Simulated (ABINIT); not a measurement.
# Beyond one shot: PbI2 (P-3m1), part 2 of 3

Wanted: G0W0 and self-consistent gaps of PbI2 (P-3m1), with the cost of the cycles.

ABINIT 10.8.3; PBE and many-body steps on it, plane waves. Known limits of the many-body steps: not at the basis limit; no spin-orbit coupling; coarse k mesh.

So far. Step 4 (G0W0): The gap on the mesh goes from 2.80 eV to 3.55 eV, a correction of +0.76 eV. Step 5 (QSGW, cycle 1): Against G0W0 in ABINIT (3×3×1 mesh, 87 bands, screening to 87.1 eV, Godby-Needs plasmon pole), the gap moves by +0.132 eV.

## (6) Screening, 3×3×1 mesh, 87 bands, screening to 87.1 eV

This step: RPA screening on PBE, plane waves, norm-conserving pseudopotentials.

run.abi

```
acell 3*1.0 Angstrom
rprim 
  4.554999999978 0.000000000005 0.000000000000
  -2.277499999993 3.944745714217 0.000000000000
  0.000000000000 0.000000000000 6.977000000000
ntypat 2
znucl 82 53
natom 3
typat 1 2 2
xred 
  0.000000000000 0.000000000000 0.000000000000
  0.333333333333 0.666666666667 0.265000000000
  0.666666666667 0.333333333333 0.735000000000
pp_dirpath "pseudos"
pseudos "Pb.upf, I.upf"
ecut 34
ngkpt 3 3 1
nshiftk 1
shiftk 0 0 0
kptopt 1
chksymbreak 0
istwfk *1
occopt 1
irdwfk 1
optdriver 3
nband 87
ecuteps 3.2
inclvkb 2
awtr 1
symchi 1
gwcalctyp 28
mbpt_sciss 1.171 eV
nqptdm 1
qptdm 
  0 0 0
indata_prefix "in"
outdata_prefix "out"
tmpdata_prefix "tmp"
```

On the command line:

```bash
$ OMP_NUM_THREADS=1 mpirun -n 4 abinit run.abi > log
```

The log of the run:

```text
.Version 10.8.3 of ABINIT. v10.8.2 released Aug 2026.

 Symmetries : space group P-3 m 1 (#164); Bravais hP (primitive hexag.)
[... echo of the input left out ...]
== DATASET  1 ==================================================================
-   mpi_nproc: 4, omp_nthreads: 1 (-1 if OMP is not activated)

--- !DatasetInfo
iteration_state: {dtset: 1, }
dimensions: {natom: 3, nkpt: 3, mband: 87, nsppol: 1, nspinor: 1, nspden: 1, mpw: 8051, }
cutoff_energies: {ecut:  34.0, pawecutdg:  -1.0, }
electrons: {nelect:   7.20000000E+01, charge:   0.00000000E+00, occopt:   1.00000000E+00, tsmear:   1.00000000E-02, }

 SCREENING: Calculation of the susceptibility and dielectric matrices

 Based on a program developped by R.W. Godby, V. Olevano, G. Onida, and L. Reining.
 Incorporated in ABINIT by V. Olevano, G.-M. Rignanese, and M. Torrent.
.Using double precision arithmetic ; gwpc =  8

[... cell and pseudopotentials left out ...]
--------------------------------------------------------------------------------

 ==== K-mesh for the wavefunctions ====
 Number of points in the irreducible wedge :     3
[... list of points left out ...]
 Together with 12 symmetry operations and time-reversal symmetry
 yields     9 points in the full Brillouin Zone.

 ==== Q-mesh for the screening function ====
 Number of points in the irreducible wedge :     3
[... list of points left out ...]
 Together with 12 symmetry operations and time-reversal symmetry
 yields     9 points in the full Brillouin Zone.

 setmesh: FFT mesh size selected  =    25x   25x   45
          total number of points  =        28125

 vcoul_init : cutoff-mode = AUXILIARY_FUNCTION
 q-points for optical limit:   1
     1)      0.000010    0.000020    0.000030

 Dielectric matrix will be calculated only for some
 selected q points provided by the user through the input variables
 nqptdm and qptdm

- screening: taking advantage of time-reversal symmetry
- Maximum band index for partially occupied states nbvw = 36
- Remaining bands to be divided among processors   nbcw = 51
- Number of bands treated by each node ~12

 rdqps: reading QP wavefunctions of the previous step
        looking for file in_QPS
 file not found, 1st iteration initialized with KS eigenelements

 screening : performing a first self-consistency
 update of the energies in W by a scissor operator
 applying a scissor operator of [eV] :   1.171

 Number of electrons calculated from density =   72.0000; Expected =   72.0000
 average of density, n =  0.085106
 r_s =    1.4103
 omega_plasma =   28.1407 [eV]

 calculating chi0 at frequencies [eV] :
  1    0.000000E+00    0.000000E+00
  2    0.000000E+00    2.814074E+01

--------------------------------------------------------------------------------
  q-point number  1        q = ( 0.000000, 0.000000, 0.000000) [r.l.u.]
--------------------------------------------------------------------------------
[... chi0 elements left out ...]
 For q-point:  0.000010 0.000020 0.000030
  dielectric constant =   5.1216
  dielectric constant without local fields =   6.1614

  Average fulfillment of the sum rule on Im[epsilon] for q-point    1 :     36.09  [%]
[... wings left out ...]
== END DATASET(S) ==============================================================
================================================================================

 -outvars: echo values of variables after computation  --------
           etotal      0.0000000000E+00
            nband          87
             nkpt           3
          spgroup         164
 [... the other variables as echoed above ...]

 Calculation completed.
```

Elapsed: 12 s, on 4 MPI ranks of Arm Neoverse V1, shared host; peak memory 0.81 GiB; 49 s of CPU time.

Numbers from this step:

```yaml
eps_infinity_with_local_fields_on_this_mesh_along_the_program_s_q_direction: 5.122
the_same_without_local_fields: 6.161
plasma_frequency: 28.14 eV
plane_waves_in_the_screening_matrix: 239
```

This screening uses the functional's bands under a rigid shift, the mean opening of the cycle before.

## (7) Screening, 3×3×1 mesh, 87 bands, screening to 87.1 eV

This step: RPA screening on PBE from quasiparticle energies and orbitals, plane waves, norm-conserving pseudopotentials.

Edit run.abi of step 6 so:

```diff
@@ -30,7 +30,8 @@
 symchi 1
+irdqps 1
 gwcalctyp 28
-mbpt_sciss 1.171 eV
-nqptdm 1
+nqptdm 2
 qptdm 
-  0 0 0
+  0.3333333333 0.0000000000 0.0000000000
+  0.3333333333 0.3333333333 0.0000000000
 indata_prefix "in"
```

mrgscr.stdin

```
2
merged
q0_SCR
out_SCR
1
```

On the command line:

```bash
$ OMP_NUM_THREADS=1 mpirun -n 4 abinit run.abi > log; mrgscr < mrgscr.stdin
```

The log of the run:

```text
.Version 10.8.3 of ABINIT. v10.8.2 released Aug 2026.

 Symmetries : space group P-3 m 1 (#164); Bravais hP (primitive hexag.)
[... echo of the input left out ...]
== DATASET  1 ==================================================================
-   mpi_nproc: 4, omp_nthreads: 1 (-1 if OMP is not activated)

--- !DatasetInfo
iteration_state: {dtset: 1, }
dimensions: {natom: 3, nkpt: 3, mband: 87, nsppol: 1, nspinor: 1, nspden: 1, mpw: 8051, }
cutoff_energies: {ecut:  34.0, pawecutdg:  -1.0, }
[...]
q-point number  2        q = ( 0.333333, 0.333333, 0.000000) [r.l.u.]
--------------------------------------------------------------------------------
[... chi0 elements left out ...]
  Average fulfillment of the sum rule on Im[epsilon] for q-point    3 :     38.00  [%]

== END DATASET(S) ==============================================================
================================================================================

 -outvars: echo values of variables after computation  --------
           etotal      0.0000000000E+00
            nband          87
             nkpt           3
          spgroup         164
 [... the other variables as echoed above ...]

 Calculation completed.
```

It took 6.2 s on 4 MPI ranks; peak memory 0.65 GiB.

Numbers from this step:

```
plasma frequency                    : 28.14 eV
plane waves in the screening matrix : 239
```

This screening reads the quasiparticle levels of the cycle before.

## (8) QSGW, cycle 2

The corrected levels of the last cycle go back in.

This step: QSGW on PBE, plane waves, norm-conserving pseudopotentials.

Edit run.abi of step 7 so:

```diff
@@ -24,14 +24,21 @@
 irdwfk 1
-optdriver 3
+optdriver 4
 nband 87
-ecuteps 3.2
-inclvkb 2
-awtr 1
-symchi 1
-irdqps 1
 gwcalctyp 28
-nqptdm 2
-qptdm 
+ecutsigx 34
+symsigma 0
+nkptgw 3
+kptgw 
+  0.0000000000 0.0000000000 0.0000000000
   0.3333333333 0.0000000000 0.0000000000
   0.3333333333 0.3333333333 0.0000000000
+bdgw 
+  30 42
+  30 42
+  30 42
+ecuteps 3.2
+irdscr 1
+ppmodel 1
+irdqps 1
+rhoqpmix 0.3
 indata_prefix "in"
```

On the command line:

```bash
$ OMP_NUM_THREADS=1 mpirun -n 4 abinit run.abi > log
```

The log of the run:

```text
.Version 10.8.3 of ABINIT. v10.8.2 released Aug 2026.

 Symmetries : space group P-3 m 1 (#164); Bravais hP (primitive hexag.)
[... echo of the input left out ...]
== DATASET  1 ==================================================================
-   mpi_nproc: 4, omp_nthreads: 1 (-1 if OMP is not activated)

--- !DatasetInfo
iteration_state: {dtset: 1, }
dimensions: {natom: 3, nkpt: 3, mband: 87, nsppol: 1, nspinor: 1, nspden: 1, mpw: 8051, }
cutoff_energies: {ecut:  34.0, pawecutdg:  -1.0, }
[...]
Convergence of QP corrections
 >>>>> For spin  1 <<<<<
.  kptgw no:  1; Maximum DeltaE = (   0.000   0.000) for band index:  1
.  kptgw no:  2; Maximum DeltaE = (   0.000   0.000) for band index:  1
.  kptgw no:  3; Maximum DeltaE = (   0.000   0.000) for band index:  1

== END DATASET(S) ==============================================================
================================================================================

 -outvars: echo values of variables after computation  --------
           etotal      0.0000000000E+00
            nband          87
             nkpt           3
          spgroup         164
 [... the other variables as echoed above ...]

 Calculation completed.
```

It took 19 s on 4 MPI ranks; peak memory 1 GiB; 76 s of CPU time.

Numbers from this step:

| Quantity | Value |
| --- | --- |
| quasiparticle gap on the points computed | 3.78 eV |
| gap of the density functional on the mesh | 2.796 eV |
| k of the valence top | 0.3333, 0, 0 |
| k of the conduction bottom | 0, 0, 0 |
| least direct quasiparticle gap on the computed points | 4.262 eV |

Against the cycle before, the gap moves by +0.096 eV.

## (9) Screening, 3×3×1 mesh, 87 bands, screening to 87.1 eV

This step: RPA screening on PBE, plane waves, norm-conserving pseudopotentials.

Edit run.abi of step 8 so:

```diff
@@ -24,21 +24,13 @@
 irdwfk 1
-optdriver 4
+optdriver 3
 nband 87
+ecuteps 3.2
+inclvkb 2
+awtr 1
+symchi 1
 gwcalctyp 28
-ecutsigx 34
-symsigma 0
-nkptgw 3
-kptgw 
-  0.0000000000 0.0000000000 0.0000000000
-  0.3333333333 0.0000000000 0.0000000000
-  0.3333333333 0.3333333333 0.0000000000
-bdgw 
-  30 42
-  30 42
-  30 42
-ecuteps 3.2
-irdscr 1
-ppmodel 1
-irdqps 1
-rhoqpmix 0.3
+mbpt_sciss 1.249 eV
+nqptdm 1
+qptdm 
+  0 0 0
 indata_prefix "in"
```

The log of the run:

```text
.Version 10.8.3 of ABINIT. v10.8.2 released Aug 2026.

 Symmetries : space group P-3 m 1 (#164); Bravais hP (primitive hexag.)
[... echo of the input left out ...]
== DATASET  1 ==================================================================
-   mpi_nproc: 4, omp_nthreads: 1 (-1 if OMP is not activated)

--- !DatasetInfo
iteration_state: {dtset: 1, }
dimensions: {natom: 3, nkpt: 3, mband: 87, nsppol: 1, nspinor: 1, nspden: 1, mpw: 8051, }
cutoff_energies: {ecut:  34.0, pawecutdg:  -1.0, }
[...]
[... chi0 elements left out ...]
 For q-point:  0.000010 0.000020 0.000030
  dielectric constant =   5.0719
  dielectric constant without local fields =   6.0933

  Average fulfillment of the sum rule on Im[epsilon] for q-point    1 :     36.21  [%]
[... wings left out ...]
== END DATASET(S) ==============================================================
================================================================================

 -outvars: echo values of variables after computation  --------
           etotal      0.0000000000E+00
            nband          87
             nkpt           3
          spgroup         164
 [... the other variables as echoed above ...]

 Calculation completed.
```

Elapsed: 12 s, on 4 MPI ranks; peak memory 0.81 GiB; 49 s of CPU time.

This step gave:

* ε∞ with local fields, on this mesh, along the program's q direction: 5.072
* the same without local fields: 6.093
* plasma frequency: 28.14 eV
* plane waves in the screening matrix: 239

This screening uses the functional's bands under a rigid shift, the mean opening of the cycle before.

## (10) Screening, 3×3×1 mesh, 87 bands, screening to 87.1 eV

This step: RPA screening on PBE from quasiparticle energies and orbitals, plane waves, norm-conserving pseudopotentials.

Edit run.abi of step 9 so:

```diff
@@ -30,7 +30,8 @@
 symchi 1
+irdqps 1
 gwcalctyp 28
-mbpt_sciss 1.249 eV
-nqptdm 1
+nqptdm 2
 qptdm 
-  0 0 0
+  0.3333333333 0.0000000000 0.0000000000
+  0.3333333333 0.3333333333 0.0000000000
 indata_prefix "in"
```

mrgscr.stdin is that of step 7.

On the command line:

```bash
$ OMP_NUM_THREADS=1 mpirun -n 4 abinit run.abi > log; mrgscr < mrgscr.stdin
```

The log of the run:

```text
.Version 10.8.3 of ABINIT. v10.8.2 released Aug 2026.

 Symmetries : space group P-3 m 1 (#164); Bravais hP (primitive hexag.)
[... echo of the input left out ...]
== DATASET  1 ==================================================================
-   mpi_nproc: 4, omp_nthreads: 1 (-1 if OMP is not activated)

--- !DatasetInfo
iteration_state: {dtset: 1, }
dimensions: {natom: 3, nkpt: 3, mband: 87, nsppol: 1, nspinor: 1, nspden: 1, mpw: 8051, }
cutoff_energies: {ecut:  34.0, pawecutdg:  -1.0, }
[...]
q-point number  2        q = ( 0.333333, 0.333333, 0.000000) [r.l.u.]
--------------------------------------------------------------------------------
[... chi0 elements left out ...]
  Average fulfillment of the sum rule on Im[epsilon] for q-point    3 :     38.09  [%]

== END DATASET(S) ==============================================================
================================================================================

 -outvars: echo values of variables after computation  --------
           etotal      0.0000000000E+00
            nband          87
             nkpt           3
          spgroup         164
 [... the other variables as echoed above ...]

 Calculation completed.
```

The job ended after 6.3 s (4 MPI ranks; peak memory 0.65 GiB; 25 s of CPU time).

This step gave:

```yaml
plasma_frequency: 28.14 eV
plane_waves_in_the_screening_matrix: 239
```

This screening reads the quasiparticle levels of the cycle before.

## (11) QSGW, cycle 3

This step: QSGW on PBE, plane waves, norm-conserving pseudopotentials.

Edit run.abi of step 10 so:

```diff
@@ -24,14 +24,21 @@
 irdwfk 1
-optdriver 3
+optdriver 4
 nband 87
-ecuteps 3.2
-inclvkb 2
-awtr 1
-symchi 1
-irdqps 1
 gwcalctyp 28
-nqptdm 2
-qptdm 
+ecutsigx 34
+symsigma 0
+nkptgw 3
+kptgw 
+  0.0000000000 0.0000000000 0.0000000000
   0.3333333333 0.0000000000 0.0000000000
   0.3333333333 0.3333333333 0.0000000000
+bdgw 
+  30 42
+  30 42
+  30 42
+ecuteps 3.2
+irdscr 1
+ppmodel 1
+irdqps 1
+rhoqpmix 0.3
 indata_prefix "in"
```

On the command line:

```bash
$ OMP_NUM_THREADS=1 mpirun -n 4 abinit run.abi > log
```

The log of the run:

```text
.Version 10.8.3 of ABINIT. v10.8.2 released Aug 2026.

 Symmetries : space group P-3 m 1 (#164); Bravais hP (primitive hexag.)
[... echo of the input left out ...]
== DATASET  1 ==================================================================
-   mpi_nproc: 4, omp_nthreads: 1 (-1 if OMP is not activated)

--- !DatasetInfo
iteration_state: {dtset: 1, }
dimensions: {natom: 3, nkpt: 3, mband: 87, nsppol: 1, nspinor: 1, nspden: 1, mpw: 8051, }
cutoff_energies: {ecut:  34.0, pawecutdg:  -1.0, }
[...]
Convergence of QP corrections
 >>>>> For spin  1 <<<<<
.  kptgw no:  1; Maximum DeltaE = (   0.000   0.000) for band index:  1
.  kptgw no:  2; Maximum DeltaE = (   0.000   0.000) for band index:  1
.  kptgw no:  3; Maximum DeltaE = (   0.000   0.000) for band index:  1

== END DATASET(S) ==============================================================
================================================================================

 -outvars: echo values of variables after computation  --------
           etotal      0.0000000000E+00
            nband          87
             nkpt           3
          spgroup         164
 [... the other variables as echoed above ...]

 Calculation completed.
```

Elapsed: 19 s, on 4 MPI ranks; peak memory 1 GiB; 76 s of CPU time.

Numbers from this step:

```yaml
quasiparticle_gap_on_the_points_computed: 3.813 eV
gap_of_the_density_functional_on_the_mesh: 2.796 eV
k_of_the_valence_top: 0.3333, 0, 0
k_of_the_conduction_bottom: 0, 0, 0
least_direct_quasiparticle_gap_on_the_computed_points: 4.289 eV
```

Against the cycle before, the gap moves by +0.033 eV.

## (12) Screening, 3×3×1 mesh, 87 bands, screening to 87.1 eV

This step: RPA screening on PBE, plane waves, norm-conserving pseudopotentials.

Edit run.abi of step 11 so:

```diff
@@ -24,21 +24,13 @@
 irdwfk 1
-optdriver 4
+optdriver 3
 nband 87
+ecuteps 3.2
+inclvkb 2
+awtr 1
+symchi 1
 gwcalctyp 28
-ecutsigx 34
-symsigma 0
-nkptgw 3
-kptgw 
-  0.0000000000 0.0000000000 0.0000000000
-  0.3333333333 0.0000000000 0.0000000000
-  0.3333333333 0.3333333333 0.0000000000
-bdgw 
-  30 42
-  30 42
-  30 42
-ecuteps 3.2
-irdscr 1
-ppmodel 1
-irdqps 1
-rhoqpmix 0.3
+mbpt_sciss 1.273 eV
+nqptdm 1
+qptdm 
+  0 0 0
 indata_prefix "in"
```

The log of the run:

```text
.Version 10.8.3 of ABINIT. v10.8.2 released Aug 2026.

 Symmetries : space group P-3 m 1 (#164); Bravais hP (primitive hexag.)
[... echo of the input left out ...]
== DATASET  1 ==================================================================
-   mpi_nproc: 4, omp_nthreads: 1 (-1 if OMP is not activated)

--- !DatasetInfo
iteration_state: {dtset: 1, }
dimensions: {natom: 3, nkpt: 3, mband: 87, nsppol: 1, nspinor: 1, nspden: 1, mpw: 8051, }
cutoff_energies: {ecut:  34.0, pawecutdg:  -1.0, }
[...]
[... chi0 elements left out ...]
 For q-point:  0.000010 0.000020 0.000030
  dielectric constant =   5.0569
  dielectric constant without local fields =   6.0728

  Average fulfillment of the sum rule on Im[epsilon] for q-point    1 :     36.25  [%]
[... wings left out ...]
== END DATASET(S) ==============================================================
================================================================================

 -outvars: echo values of variables after computation  --------
           etotal      0.0000000000E+00
            nband          87
             nkpt           3
          spgroup         164
 [... the other variables as echoed above ...]

 Calculation completed.
```

It took 12 s on 4 MPI ranks; peak memory 0.81 GiB; 49 s of CPU time.

Numbers from this step:

```yaml
eps_infinity_with_local_fields_on_this_mesh_along_the_program_s_q_direction: 5.057
the_same_without_local_fields: 6.073
plasma_frequency: 28.14 eV
plane_waves_in_the_screening_matrix: 239
```

This screening uses the functional's bands under a rigid shift, the mean opening of the cycle before.

## (13) Screening, 3×3×1 mesh, 87 bands, screening to 87.1 eV

This step: RPA screening on PBE from quasiparticle energies and orbitals, plane waves, norm-conserving pseudopotentials.

Edit run.abi of step 12 so:

```diff
@@ -30,7 +30,8 @@
 symchi 1
+irdqps 1
 gwcalctyp 28
-mbpt_sciss 1.273 eV
-nqptdm 1
+nqptdm 2
 qptdm 
-  0 0 0
+  0.3333333333 0.0000000000 0.0000000000
+  0.3333333333 0.3333333333 0.0000000000
 indata_prefix "in"
```

mrgscr.stdin is that of step 10.

On the command line:

```bash
$ OMP_NUM_THREADS=1 mpirun -n 4 abinit run.abi > log; mrgscr < mrgscr.stdin
```

The log of the run:

```text
.Version 10.8.3 of ABINIT. v10.8.2 released Aug 2026.

 Symmetries : space group P-3 m 1 (#164); Bravais hP (primitive hexag.)
[... echo of the input left out ...]
== DATASET  1 ==================================================================
-   mpi_nproc: 4, omp_nthreads: 1 (-1 if OMP is not activated)

--- !DatasetInfo
iteration_state: {dtset: 1, }
dimensions: {natom: 3, nkpt: 3, mband: 87, nsppol: 1, nspinor: 1, nspden: 1, mpw: 8051, }
cutoff_energies: {ecut:  34.0, pawecutdg:  -1.0, }
[...]
q-point number  2        q = ( 0.333333, 0.333333, 0.000000) [r.l.u.]
--------------------------------------------------------------------------------
[... chi0 elements left out ...]
  Average fulfillment of the sum rule on Im[epsilon] for q-point    3 :     38.12  [%]

== END DATASET(S) ==============================================================
================================================================================

 -outvars: echo values of variables after computation  --------
           etotal      0.0000000000E+00
            nband          87
             nkpt           3
          spgroup         164
 [... the other variables as echoed above ...]

 Calculation completed.
```

The job ended after 6.2 s (4 MPI ranks; peak memory 0.65 GiB; 25 s of CPU time).

Numbers from this step:

```
plasma frequency                    : 28.14 eV
plane waves in the screening matrix : 239
```

This screening reads the quasiparticle levels of the cycle before.

(Continued in part 3 of 3.)

[Paths, hosts, dates, memory and timing lines, banners, echoed tables and standing remarks are left out of the program output.]

[Logs are printed without paths, hosts, clocks, repeated set-up lines and the standing remarks that a program may print on its own settings, such as how far it seeks lower states.]

[Runs of the session that timed out or met a known fault of the program may be left out.]

[Hosts, paths, dates, database ids (printed as entryN), source tags and the programs' standing remarks are cut or masked in the printed files.]

[G0W0 gaps are taken among the corrected bands and points alone; a level outside them can change the order at an edge.]

[Where the unnamed code stands beside ABINIT at settings called matched, ABINIT's density can come from a denser mesh and the files from another edition; pairs whose starting gaps differed by over 0.03 eV were left out, so agreement reads better than it is.]
